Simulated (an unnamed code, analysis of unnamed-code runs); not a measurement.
# H_i (antibonding, by C) in MgB2C2 (Pnnm), charge 0, part 2 of 2

Wanted: the geometry of H_i (antibonding, by C) at charge 0 in MgB2C2 (Pnnm), and the states that it brings. We take a cell of 60 host atoms with 1 H put in.

unnamed code; plane-wave PAW DFT, PBEsol; relaxation and single points of a defect supercell.

So far: Starting point; Relaxing the atoms, PBEsol.

## (3) Single point

Level of this step: plane-wave PAW DFT, PBEsol; single point of a neutral defect supercell on the structure relaxed with PBEsol; PAW set soft_1 (unnamed code).

This run also reports how far each state near the gap is spread, and the spin density at the nuclei.

q0_M1.point/input.yaml

```yaml
crystal:
  checkpoint: "../q0_M1.relax_smeared.run"
  host: checkpoint
basis:
  ecutwfc: 420
  xc_grid: 2
hamiltonian:
  xc: pbesol
  pseudopotentials: { kind: paw, paw: { folder: soft_1 }, xc_functional: pbe }
kpoints:
  mp_grid: { grid: [1, 1, 1] }
magnetization:
  spin_polarized: true
  initial_magnetization: 1
  spin_locking: { lock_magnetization: hard }
scf:
  occupations: { method: fermi_dirac, width: 0.01 }
  max_iter: 100
output:
  forces: true
  eigenvalues: true
  charged_corrections:
    epsilon: [10.49, 6.47, 9.36]
    static_epsilon: [15.97, 10.3, 13.23]
    defect_position: [0.369355, 0.815918, 0.5]
  eigenstates: { localisation: true }
  populations: true
  efg: {}
  band_densities: [{ bands: [v1, v1] }, { bands: [c1, c1] }]
  write_density: true
  write_potential: true
  volumetric_format: npy
  elf: true
checkpoint:
  read: "../q0_M1.relax_smeared.run"
  write: "../q0_M1.point.run"
  compress: false
  write_wavefunctions: false
  write_every: 100000
```

Run with:

```
$ dft run input.yaml --threads 4 --pin off --max-ram 7536MiB --backend cpu --events-out ev --progress --plain --runs-dir out
```

Numbers of over 12 decimals in the logs are rounded to 6 here.

Output:

```text
[...]
crystal.checkpoint: the structure is that of <dir>, a `relax` run, at its step 11: its result, under pbesol at a charge of 0 e; 61 atoms read, 0 with a starting moment; crystal.structure_sha256 for this input is
[...]
Crystal: 61 atoms, lattice volume = 549.435 Å³
Basis set: ecut = 420 eV, 10723 PW (Γ), exchange–correlation on 120×120×120 points (8 copies of the dense FFT grid, shifted against one another)
Bands: 206, of which v1, the nominal top of the filled ones, is band 145 counted from 1 (144 counted from 0)
Symmetry: 1 space group operations
[...]
k-points: 1
[...]
Stability of the state it starts from, as read at its close in the collinear treatment: not read negative (Ritz values of 1 − χ₀K, real part plus size of imaginary part, from 1.0 to 1.7, by its mixing steps under no symmetry); [...]
Starting moments: Σ|m| = 1 μB on 61 of 61 sites; this step starts from the density that it was given
[...]
SCF iter   1: F=—  HF=-32552.438269 eV  |F-HF|=—  |Δ(HF+E_count)|=         —  Δρ=1.67e-7 (↑1.67e-7 ↓1.54e-7)  dr2=6.34e-10  dr2_m=2.59e-11  M=1.000 μB ∫|m|=1.248 μB  β_m=0.30  ethr=1.00e-12  ⟨swp⟩=4.5  Hψ=982  notcnv=0
[...]
SCF iter   2: F=-32552.438269 eV  HF=-32552.438269 eV  |F-HF|=8.37e-11  |Δ(HF+E_count)|=  5.46e-11  Δρ=1.24e-7 (↑1.24e-7 ↓1.12e-7)  dr2=3.33e-10  dr2_m=1.62e-11  M=1.000 μB ∫|m|=1.248 μB  ethr=1.00e-12  ⟨swp⟩=5.0  Hψ=1466  notcnv=0
SCF 1 converged in 2 iterations: F = -32552.438269 eV  dr2 = 3.33e-10
[...]
SCF converged after 2 iterations
[...]
Magnetization: 1.0000 μB (145.0000 up, 144.0000 down)
Absolute magnetization: 1.2476 μB (∫|ρ↑−ρ↓|, with the PAW one-centre terms)
[...]
Per-site moments (μB) at R_I (Å): [(0.00189331, 0.957069), (0.000995237, 0.952899), (0.0029964, 0.960553), [... 58 left out ...]
Free energy (F): -32552.438269 eV
[...]
Internal energy: -32552.438263 eV  (E = F + TS)
E sigma→0 (E₀):  -32552.438266 eV
Entropy (-TS):   -0.000006 eV (-0.000 meV/atom)
Fermi energy:    9.340099 (↑ 9.341029, ↓ 8.802219) eV
[...]
--- Forces (eV/Å), atoms counted from 1 ---
  atom   1  Mg    -0.00083202    -0.00118804     0.00011493
  atom   2  Mg     0.00107565    -0.00054458     0.00039441
  [... 19 atoms left out ...]
  atom  22  Mg    -0.00486262    -0.00214570    -0.00080600
  [... 1 atom left out ...]
  atom  24  Mg     0.00745371     0.00116720     0.00132270
  [... 2 atoms left out ...]
  atom  27  B      0.00327934     0.00095725    -0.00013632
  atom  28  B     -0.00180196    -0.00092884    -0.00109065
  atom  29  B      0.00008429     0.00576803     0.00464301
  [... 4 atoms left out ...]
  atom  34  C      0.00412153    -0.00221178     0.00390220
  [... 4 atoms left out ...]
  atom  39  C     -0.00239714    -0.00261272    -0.00221779
  [... 9 atoms left out ...]
  atom  49  B      0.00475331     0.00694484    -0.00812662
  [... 9 atoms left out ...]
  atom  59  C     -0.00383236    -0.00214157     0.00325762
  [... 1 atom left out ...]
  atom  61  H     -0.00458995    -0.00091654    -0.00423303
  max |Σ_I F_I| component: 2.52e-6 eV/Å
--- PAW observables at the nuclei: V_zz in 10²¹ V/m², potentials from the cell's mean, atoms counted from 1 ---
  [... 42 lines on atoms farther from the defect left out ...]
  atom  22  Mg V_zz =    +1.183218   η = 0.1151   by run symmetry: allowed
            electrostatic potential = -1101.876993 V   contact ρ = 7792.410851 e/Å³   contact ρ_s (e/Å³): all electrons +0.008426, valence +0.008248
  [... 2 lines on atoms farther from the defect left out ...]
  atom  24  Mg V_zz =    +0.745067   η = 0.5888   by run symmetry: allowed
[...]
atom  27  B  V_zz =    +2.879430   η = 0.1130   by run symmetry: allowed
[...]
atom  28  B  V_zz =    +2.253839   η = 0.7475   by run symmetry: allowed
[...]
atom  29  B  V_zz =    +3.124919   η = 0.2968   by run symmetry: allowed
[...]
atom  34  C  V_zz =    +2.898416   η = 0.2897   by run symmetry: allowed
[...]
atom  39  C  V_zz =    +2.993484   η = 0.1660   by run symmetry: allowed
[...]
atom  49  B  V_zz =    +3.122989   η = 0.2997   by run symmetry: allowed
[...]
atom  59  C  V_zz =    +2.992121   η = 0.1655   by run symmetry: allowed
[...]
atom  61  H  V_zz =    +1.958185   η = 0.0219   by run symmetry: allowed
[...]
--- Band table (eV) ---
[...]
--- Löwdin populations: 61 sites ---
  site symbol       q [e]    m [muB]
     0     Mg      8.3224     0.0008
     1     Mg      8.3181     0.0004
  [... 19 atoms left out ...]
    21     Mg      8.3267     0.0057
  [... 1 atom left out ...]
    23     Mg      8.3132    -0.0001
  [... 2 atoms left out ...]
    26      B      3.1787     0.0524
    27      B      3.2240     0.1823
    28      B      3.1082     0.0053
  [... 4 atoms left out ...]
    33      C      4.5942    -0.0050
  [... 4 atoms left out ...]
    38      C      4.6017    -0.0060
  [... 9 atoms left out ...]
    48      B      3.1075     0.0057
  [... 9 atoms left out ...]
    58      C      4.6017    -0.0060
  [... 1 atom left out ...]
    60      H      0.7992     0.0218
  spilling = 0.005124 (of n_electrons = 289.000000)
--- Band densities, each state counted as filled ---
  window                                       electrons  max residual (eV)  cut levels
  bands: [v1, v1]                    1.000000 + 1.000000             1.6e-6           0
  bands: [c1, c1]                    1.000000 + 1.000000             4.2e-6           0
```

Wall time 8 s (4 threads of Arm Neoverse V2, shared host); peak memory 0.89 GiB.

From eigenstates.tsv, first k-point; energies on the run's zero. The participation number counts the atoms that a state is spread over, of 61; bands count from 0.

```
spin  band  energy (eV)  occupation  participation  largest share on  share
down   138        7.023        1.00           20.4               C36   0.11
down   139        7.053        1.00           29.7               C57   0.06
down   140        7.079        1.00           41.4               C20   0.05
down   141        7.616        1.00           28.9               C19   0.05
down   142        7.735        1.00           28.7               C16   0.05
down   143        8.142        1.00           44.6               C18   0.03
down   144        9.463        0.00           28.8               B28   0.10
down   145        9.499        0.00           34.2               B47   0.04
down   146       10.026        0.00           54.8               B27   0.03
down   147       10.367        0.00           27.9                B9   0.09
down   148       10.660        0.00           54.9               B27   0.03
  up   139        7.045        1.00           30.5               C57   0.06
  up   140        7.070        1.00           41.2               C20   0.05
  up   141        7.608        1.00           29.2               C19   0.05
  up   142        7.725        1.00           28.9               C16   0.05
  up   143        8.139        1.00           44.7               C18   0.03
  up   144        9.235        1.00           27.6               B28   0.11
  up   145        9.447        0.00           34.2               B47   0.04
  up   146        9.959        0.00           53.3               B10   0.03
  up   147       10.283        0.00           28.4                B9   0.08
  up   148       10.601        0.00           55.0              Mg24   0.03
  up   149       10.631        0.00           31.2               B52   0.05
```

Under PBEsol at the zone centre alone, the highest filled state is spin up, spread over 28 of 61 atoms, and the lowest empty one, 0.21 eV above it, is spin up, spread over 34 of 61 atoms.

Löwdin populations of the atoms near the centre, and their excess over far atoms of the same element, which can also hold differences between inequivalent host sites (the log counts sites from 0):

```
atom  distance from the centre (Å)  electrons  excess
 C34                          0.97      4.594  -0.026
 H61                          1.12      0.799       -
 B49                          1.49      3.108  -0.072
 B29                          1.49      3.108  -0.071
 C59                          2.03      4.602  -0.018
 C39                          2.03      4.602  -0.018
 B27                          2.16      3.179  -0.001
Mg22                          2.32      8.327   0.006
```

The largest moments in the atoms' spheres: B28 0.04, B10 0.03, B12 0.02, B26 0.02, B25 0.02, B11 0.02 μB.

Isotropic hyperfine couplings from the contact spin densities (Fermi contact term with core polarisation, no dipolar part), the largest:

| atom | isotope | distance from the centre (Å) | contact spin density (e/Å³) | A (MHz) |
| --- | --- | --- | --- | --- |
| H61 | 1H | 1.12 | 0.0630 | 41.7 |
| B28 | 11B | 2.63 | 0.0474 | 10.1 |
| C34 | 13C | 0.97 | -0.0429 | -7.1 |
| C60 | 13C | 3.65 | -0.0398 | -6.6 |
| C40 | 13C | 3.65 | -0.0397 | -6.6 |
| B10 | 11B | 6.03 | 0.0296 | 6.3 |
| B27 | 11B | 2.16 | 0.0272 | 5.8 |
| B12 | 11B | 5.98 | 0.0254 | 5.4 |
| C20 | 13C | 5.36 | -0.0289 | -4.8 |
| C58 | 13C | 4.13 | -0.0267 | -4.5 |

Spin density in the ab plane at fractional z = 0.500, through the centre, with atoms of Mg and B and C and H within 0.45 Å of it.

Values in units of 1e-2 e/Å³, 13 rows by 16 columns, each cell a mean:
```
 0.0  0.0  0.1  0.3  0.2  0.1  0.1  0.1  0.0  0.4  0.6  0.8  1.4  2.7  1.0  0.1
 0.1  0.1  0.1  0.0  0.0  0.2  0.4  0.3  0.0  0.5  1.3  2.3  3.9  2.1  0.2 -0.1
 0.3  0.4  0.3  0.2  0.2  0.1  0.2  0.7  0.0  0.5  1.4  1.9  2.2  1.8  0.3 -0.3
 0.4  0.0  0.1  0.2  0.6  1.7  1.1  0.0 -0.4  0.8  2.9  3.1  2.0  1.0  0.2  0.0
 0.3  0.3  0.1  0.0  0.1  0.8  1.3  0.2 -0.3  0.2  3.9  7.4  3.6  1.2  0.3  0.0
 0.1  0.1  0.1  0.2  0.5  0.4  0.1  0.1  0.3  1.4  3.8  3.9  2.1  0.9  0.3  0.1
 0.0  0.1  0.1  0.2  1.3  2.2  0.8  0.3  0.4  1.2  3.0  3.6  0.8  0.0  0.0  0.0
 0.0  0.2  0.6  1.5  2.4  1.6  0.4  0.0  0.0  0.1  0.4  0.6  0.4  0.1  0.1  0.1
-0.1  0.1  0.5  1.2  2.5  2.3  0.3 -0.1  0.0  0.0  0.0  0.0  0.0  0.0  0.0  0.0
-0.5 -0.1  0.6  0.9  1.0  0.8  0.2 -0.4 -0.1 -0.1  0.1  0.1  0.1  0.1 -0.1 -0.4
-0.4 -0.1  1.0  1.9  1.2  0.5  0.1  0.0  0.3  0.1  0.0  0.0  0.0  0.0 -0.1 -0.5
 0.0  0.2  0.6  1.9  1.6  0.6  0.2  0.0  0.2  0.2  0.1  0.1  0.2  0.1  0.0 -0.1
 0.1  0.3  1.0  1.0  0.2  0.1  0.1  0.1  0.0  0.0  0.0  0.3  1.3  1.3  0.5  0.1
```
Columns run along a (8.5 Å), rows up along b (8.5 Å). Atoms in or near the plane, at fractional coordinates: Mg at (0.00, 0.51), Mg at (0.50, 0.01), B at (0.31, 0.42), B at (0.81, 0.92), B at (0.19, 0.08), B at (0.69, 0.58), C at (0.00, 0.22), C at (0.48, 0.72), C at (0.50, 0.28), C at (0.00, 0.78), H at (0.37, 0.69).

Valence density in the ab plane at fractional z = 0.500, through the centre, with atoms of Mg and B and C and H within 0.45 Å of it. It is the smooth field of the valence electrons, not physical close to the nuclei.

Ten steps, logarithmic in the rise over the least value, from '0' (0 e/Å³) to '9' (24 e/Å³), each cell a mean:
```
000011111016872112222111
100000000002431012222221
210000000111000001222333
321000001122100000112344
432100001233210000011234
443100012344321000000124
333100013444432100000012
222100013444443211000001
111100001223333322100001
210000000111222222210023
740011110000111222211158
972112211100001122211159
872112222111000011111027
431012222221100000000001
100001222332210000000111
110000112344321000000122
321000011234432100000233
432100000134443100000234
443210000013343100000134
443321000011222100000123
333322100001111100000012
122322210024310000000001
111222221158740011110000
001112221159971112211100
```
Columns run along a (8.5 Å), rows up along b (8.5 Å). Atoms in or near the plane, at fractional coordinates: Mg at (0.00, 0.51), Mg at (0.50, 0.01), B at (0.31, 0.42), B at (0.81, 0.92), B at (0.19, 0.08), B at (0.69, 0.58), C at (0.00, 0.22), C at (0.48, 0.72), C at (0.50, 0.28), C at (0.00, 0.78), H at (0.37, 0.69).

ELF in the ab plane at fractional z = 0.500, through the centre, with atoms of Mg and B and C and H within 0.45 Å of it. It is the smooth field of the valence electrons, not physical close to the nuclei.

Values, 13 rows by 16 columns, each cell a mean:
```
0.45 0.27 0.21 0.25 0.22 0.11 0.05 0.16 0.26 0.17 0.21 0.44 0.15 0.16 0.58 0.60
0.71 0.56 0.20 0.05 0.04 0.07 0.23 0.33 0.18 0.05 0.17 0.42 0.26 0.30 0.84 0.80
0.22 0.64 0.43 0.06 0.11 0.35 0.55 0.61 0.61 0.32 0.12 0.18 0.30 0.55 0.82 0.49
0.50 0.62 0.41 0.08 0.31 0.91 0.84 0.25 0.36 0.72 0.45 0.30 0.19 0.20 0.48 0.63
0.40 0.34 0.13 0.04 0.10 0.59 0.90 0.71 0.70 0.90 0.49 0.30 0.47 0.21 0.09 0.23
0.20 0.07 0.07 0.15 0.21 0.19 0.29 0.39 0.51 0.66 0.26 0.05 0.41 0.31 0.11 0.27
0.23 0.18 0.18 0.39 0.27 0.26 0.40 0.34 0.27 0.32 0.39 0.33 0.33 0.20 0.08 0.24
0.18 0.09 0.18 0.45 0.15 0.12 0.72 0.75 0.63 0.37 0.17 0.16 0.11 0.06 0.08 0.14
0.54 0.31 0.13 0.24 0.33 0.52 0.89 0.67 0.54 0.65 0.30 0.04 0.03 0.13 0.40 0.58
0.36 0.68 0.46 0.15 0.14 0.37 0.69 0.51 0.21 0.62 0.46 0.09 0.03 0.28 0.63 0.41
0.43 0.85 0.75 0.36 0.25 0.13 0.26 0.53 0.63 0.56 0.28 0.06 0.02 0.17 0.56 0.56
0.74 0.82 0.40 0.07 0.40 0.28 0.06 0.17 0.18 0.14 0.07 0.06 0.09 0.10 0.28 0.58
0.40 0.50 0.34 0.18 0.39 0.30 0.11 0.26 0.22 0.11 0.12 0.27 0.32 0.32 0.29 0.30
```
Columns run along a (8.5 Å), rows up along b (8.5 Å). Atoms in or near the plane, at fractional coordinates: Mg at (0.00, 0.51), Mg at (0.50, 0.01), B at (0.31, 0.42), B at (0.81, 0.92), B at (0.19, 0.08), B at (0.69, 0.58), C at (0.00, 0.22), C at (0.48, 0.72), C at (0.50, 0.28), C at (0.00, 0.78), H at (0.37, 0.69).

From the caveats of place-levels on the PBEsol run of this state at the zone centre alone, each cut to its opening words:

- charge 0 (1 μB): its only k-point is the zone centre, where a defect's energies can be off by tenths of an eV or more
- charge 0 (1 μB): its displacements don't fall off away from the defect: farther atoms stand 0.063 Å off the host's places

## (4) Outcome

```
charge                                                                 : 0
total moment                                                           : 1.00 μB, locked in the input
energy gained in the first finished relaxation of this state as set up : 3.04 eV, from the start as set up
largest displacement from the places given at the start                : 1.12 Å
neighbours of H61                                                      : C 1.16, B 1.97, B 1.98, Mg 2.16, Mg 2.16, B 2.50, B 2.51 Å
highest filled state at the first k-point                              : spin up, spread over 28 of 61 atoms
lowest empty state at the first k-point                                : 0.21 eV above it, spin up, spread over 34 of 61 atoms
```

What this shows: At charge 0 the cell relaxes by 3.04 eV from its start (a figure that depends in part on that start) in its first finished relaxation; after the last one (PBEsol) atoms stand up to 1.12 Å from the places given at the start; at the first k-point the highest filled state is spread over 28 of 61 atoms and the lowest empty one lies 0.21 eV above it. place-levels (PBEsol) holds charge 0 at 1 μB, and puts (+1/0) at 0.95 eV above the valence top, with a gap of 1.25 eV. The energy fell by 3.040 eV from the randomly displaced start; against the sites as typed, H61 ends farthest off, by 1.12 Å, once the mean shift is taken out. H61 ends 1.12 Å from where it was put, so the defect's name tells the start alone. Under PBEsol the spin or a carrier reads as spread out; as far as it is, those hyperfine couplings shrink as the cell grows and aren't those of a centre alone. What this leaves open: sampling at the zone centre alone can move energies of charged and open-shell states by tenths of an eV or more in cells of this size; the images are only 8.3 Å apart; PBEsol makes the gap too small and tends to spread out bound carriers.

[Logs are printed without paths, hosts, clocks, repeated set-up lines and the standing remarks that a program may print on its own settings, such as how far it seeks lower states.]

[Hosts, paths, dates, database ids (printed as entryN), source tags and the programs' standing remarks are cut or masked in the printed files.]

[A defect's name tells the site on which it was built; relaxed atoms can leave that site.]

[For some hosts the program warned that the k-mesh of the response run may be too coarse for force constants and the static dielectric constant; such warnings are not shown here.]
